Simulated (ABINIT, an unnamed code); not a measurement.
# Rb3Sb (Fm-3m): G0W0 on several meshes in ABINIT

How does the mesh move the gap of Rb3Sb (Fm-3m)?

Main program and level: ABINIT 10.8.3; LDA and many-body steps on it, plane waves.

This is a report of a sequence of runs, with most program output left out.

### 1. The starting structure

The structure is cubic, space group Fm-3m (No. 225). The conventional cell has a = 8.863 Å, b = 8.863 Å, c = 8.863 Å, α = 90.00°, β = 90.00°, γ = 90.00°. Nearest to Rb lie 8 Rb at 3.84 Å. Nearest to Rb lie 4 Rb at 3.84 Å and 4 Sb at 3.84 Å. Sb has 8 Rb at 3.84 Å nearest. Farther neighbours are not listed.

The cell and positions are those that the Materials Project relaxed with its own functionals (PBE, PBE+U or r2SCAN), kept fixed. Spin-orbit coupling is left out unless a step names it.

### 2. Empty states on the mesh, 2×2×2 mesh, 333 bands

This step: ABINIT 10.8.3; DFT, LDA, plane waves, norm-conserving pseudopotentials.

The sums over transitions need many empty states on a uniform mesh; this step solves for them.

The input, run.abi:

```
acell 3*1.0 Angstrom
rprim 
  0.000000000000 4.431586290100 4.431586290100
  4.431586290100 0.000000000000 4.431586290100
  4.431586290100 4.431586290100 0.000000000000
ntypat 2
znucl 37 51
natom 4
typat 1 1 1 2
xred 
  0.000000000000 0.000000000000 0.000000000000
  0.750000000000 0.750000000000 0.750000000000
  0.250000000000 0.250000000000 0.250000000000
  0.500000000000 0.500000000000 0.500000000000
pp_dirpath "pseudos"
pseudos "Rb.upf, Sb.upf"
ecut 36
ngkpt 2 2 2
nshiftk 1
shiftk 0 0 0
kptopt 1
chksymbreak 0
iscf -2
irdden 1
istwfk *1
nband 333
nbdbuf 30
tolwfr 1e-09
nstep 60
prtvol 0
indata_prefix "in"
outdata_prefix "out"
tmpdata_prefix "tmp"
```

The run is started by

```sh
$ OMP_NUM_THREADS=1 mpirun -n 4 abinit run.abi > log
```

Wall time 5.5 min (4 MPI ranks of Arm Neoverse V1, shared host); peak memory 0.64 GiB; 22 min of CPU time.

Numbers from this step:

| Quantity | Value |
| --- | --- |
| gap | 0.2740 eV |
| k of the valence top | 0.5, 0.5, 0 |
| k of the conduction bottom | 0, 0, 0 |
| least direct gap | 0.4400 eV |
| k points computed | 3 |
| lowest point of the top converged band, above the valence top | 72.6555 eV |

On this mesh the gap is 0.274 eV.

The density comes from a self-consistent run that is not shown.

### 3. Screening, 2×2×2 mesh, 136 bands, screening to 114.3 eV

The RPA dielectric matrix is built and inverted for each q.

This step: RPA screening on LDA, plane waves, norm-conserving pseudopotentials.

Edit run.abi of step 2 so:

```diff
@@ -22,10 +22,11 @@
 chksymbreak 0
-iscf -2
-irdden 1
 istwfk *1
-nband 333
-nbdbuf 30
-tolwfr 1e-09
-nstep 60
-prtvol 0
+occopt 1
+irdwfk 1
+optdriver 3
+nband 136
+ecuteps 4.2
+inclvkb 2
+awtr 1
+symchi 1
 indata_prefix "in"
```

Elapsed: 31 s, on 4 MPI ranks; peak memory 1.6 GiB.

This step gave:

```yaml
eps_infinity_with_local_fields_on_this_mesh_along_the_program_s_q_direction: 135.6
the_same_without_local_fields: 160.7
plasma_frequency: 18.24 eV
plane_waves_in_the_screening_matrix: 531
```

Local fields lower ε∞ by 16 %. The value itself is an artefact of the mesh, where one narrow direct gap carries too much weight.

### 4. 2×2×2

The self-energy is evaluated for the states that the input lists, and the levels follow from it, in one-shot runs by the linearised quasiparticle equation.

This step: G0W0 on LDA, plane waves, norm-conserving pseudopotentials.

Edit run.abi of step 3 so:

```diff
@@ -25,8 +25,17 @@
 irdwfk 1
-optdriver 3
+optdriver 4
 nband 136
+gwcalctyp 0
+ecutsigx 36
+symsigma 1
+nkptgw 2
+kptgw 
+  0.5000000000 0.5000000000 0.0000000000
+  0.0000000000 0.0000000000 0.0000000000
+bdgw 
+  20 23
+  19 24
 ecuteps 4.2
-inclvkb 2
-awtr 1
-symchi 1
+irdscr 1
+ppmodel 1
 indata_prefix "in"
```

It took 21 s on 4 MPI ranks; peak memory 1.6 GiB.

This step gave:

```yaml
g0w0_gap_on_the_points_computed: 1.118 eV
starting_gap_on_the_mesh: 0.2740 eV
k_of_the_valence_top: 0.5, 0.5, 0
k_of_the_conduction_bottom: 0, 0, 0
z_at_the_valence_top: 0.765
z_at_the_conduction_bottom: 0.791
least_direct_g0w0_gap_on_the_computed_points: 1.252 eV
```

The gap on the mesh goes from 0.27 eV to 1.12 eV, a correction of +0.84 eV.

### 5. Empty states on the mesh, 4×4×4 mesh, 148 bands

This step: DFT, LDA, plane waves, norm-conserving pseudopotentials.

Edit run.abi of step 4 so:

```diff
@@ -17,3 +17,3 @@
 ecut 36
-ngkpt 2 2 2
+ngkpt 4 4 4
 nshiftk 1
@@ -22,20 +22,10 @@
 chksymbreak 0
+iscf -2
+irdden 1
 istwfk *1
-occopt 1
-irdwfk 1
-optdriver 4
-nband 136
-gwcalctyp 0
-ecutsigx 36
-symsigma 1
-nkptgw 2
-kptgw 
-  0.5000000000 0.5000000000 0.0000000000
-  0.0000000000 0.0000000000 0.0000000000
-bdgw 
-  20 23
-  19 24
-ecuteps 4.2
-irdscr 1
-ppmodel 1
+nband 148
+nbdbuf 12
+tolwfr 1e-09
+nstep 60
+prtvol 0
 indata_prefix "in"
```

It took 2.6 min on 4 MPI ranks; peak memory 0.64 GiB.

Numbers from this step:

* gap: 0.2740 eV
* k of the valence top: 0.5, 0.5, 0
* k of the conduction bottom: 0, 0, 0
* least direct gap: 0.4400 eV
* k points computed: 8
* lowest point of the top converged band, above the valence top: 36.95 eV

On this mesh the gap is 0.274 eV.

### 6. Screening, 4×4×4 mesh, 136 bands, screening to 114.3 eV

This step: RPA screening on LDA, plane waves, norm-conserving pseudopotentials.

Edit run.abi of step 5 so:

```diff
@@ -22,10 +22,11 @@
 chksymbreak 0
-iscf -2
-irdden 1
 istwfk *1
-nband 148
-nbdbuf 12
-tolwfr 1e-09
-nstep 60
-prtvol 0
+occopt 1
+irdwfk 1
+optdriver 3
+nband 136
+ecuteps 4.2
+inclvkb 2
+awtr 1
+symchi 1
 indata_prefix "in"
```

It took 5.1 min on 4 MPI ranks; peak memory 3.2 GiB.

Numbers from this step:

```yaml
eps_infinity_with_local_fields_on_this_mesh_along_the_program_s_q_direction: 24.28
the_same_without_local_fields: 27.19
plasma_frequency: 18.24 eV
plane_waves_in_the_screening_matrix: 531
```

### 7. 4×4×4

This step: G0W0 on LDA, plane waves, norm-conserving pseudopotentials.

Edit run.abi of step 6 so:

```diff
@@ -25,8 +25,17 @@
 irdwfk 1
-optdriver 3
+optdriver 4
 nband 136
+gwcalctyp 0
+ecutsigx 36
+symsigma 1
+nkptgw 2
+kptgw 
+  0.5000000000 0.5000000000 0.0000000000
+  0.0000000000 0.0000000000 0.0000000000
+bdgw 
+  20 23
+  19 24
 ecuteps 4.2
-inclvkb 2
-awtr 1
-symchi 1
+irdscr 1
+ppmodel 1
 indata_prefix "in"
```

Run time: 54 s. Hardware: 4 MPI ranks; peak memory 3.1 GiB.

This step gave:

- G0W0 gap on the points computed: 1.095 eV
- starting gap on the mesh: 0.2740 eV
- k of the valence top: 0.5, 0.5, 0
- k of the conduction bottom: 0, 0, 0
- Z at the valence top: 0.748
- Z at the conduction bottom: 0.785
- least direct G0W0 gap on the computed points: 1.218 eV

Against G0W0 in ABINIT (2×2×2 mesh, 136 bands, screening to 114.3 eV, Godby-Needs plasmon pole), the gap moves by −0.023 eV.

### 8. Side by side

Times are wall times on 4 MPI ranks of Arm Neoverse V1, shared host, good to a factor of about two. A run's time includes the screening step that it read.

| run | mesh | bands | screening cutoff (eV) | DFT gap (eV) | gap on the mesh (eV) | direct (eV) | ε∞ used | time |
| --- | --- | --- | --- | --- | --- | --- | --- | --- |
| 2×2×2 | 2×2×2 | 136 | 114.3 | 0.274 | 1.118 | 1.252 | 135.56 | 51 s |
| 4×4×4 | 4×4×4 | 136 | 114.3 | 0.274 | 1.095 | 1.218 | 24.28 | 6 min |

### 9. Summary of results

```yaml
2x2x2: 1.118 eV
4x4x4: 1.095 eV
known_limits: not at the basis limit; exchange with frozen shells missing; screening runs away on this mesh; no spin-orbit coupling; coarse k mesh
```

What this shows: 4×4×4: −0.023 eV against 2×2×2. Bands and cutoff are finite, so the gap is not at the basis limit. The miss can reach some tenths of an eV and take either sign; the mesh is an error of its own. In the G0W0 runs levels were corrected at 2 k points alone, so a gap called «on the mesh» is the least over those, and an edge elsewhere would be missed. The 2×2×2 mesh is coarse for this cell, which bears on the long-range parts of exchange and screening. The norm-conserving file of at least one element keeps a d shell over frozen s and p shells of the same row. Exchange with those shells is missing from the self-energy, an error of 0.3 to 0.9 eV in cases checked, whose sign depends on which edge lies on those atoms. For the LDA start: On this mesh the RPA ε∞ passes 90, more than nearly any semiconductor shows; a coarse mesh does this where one point with a narrow direct gap carries much weight. The screening is then too strong, and the G0W0 gap should not be taken as the material's. The many-body steps are scalar-relativistic: spin-orbit coupling is not in them.

[Paths, hosts, dates, memory and timing lines, banners, echoed tables and standing remarks are left out of the program output.]

[Logs are printed without paths, hosts, clocks, repeated set-up lines and the standing remarks that a program may print on its own settings, such as how far it seeks lower states.]

[Runs of the session that timed out or met a known fault of the program may be left out.]

[Hosts, paths, dates, database ids (printed as entryN), source tags and the programs' standing remarks are cut or masked in the printed files.]

[G0W0 gaps are taken among the corrected bands and points alone; a level outside them can change the order at an edge.]

[Where the unnamed code stands beside ABINIT at settings called matched, ABINIT's density can come from a denser mesh and the files from another edition; pairs whose starting gaps differed by over 0.03 eV were left out, so agreement reads better than it is.]
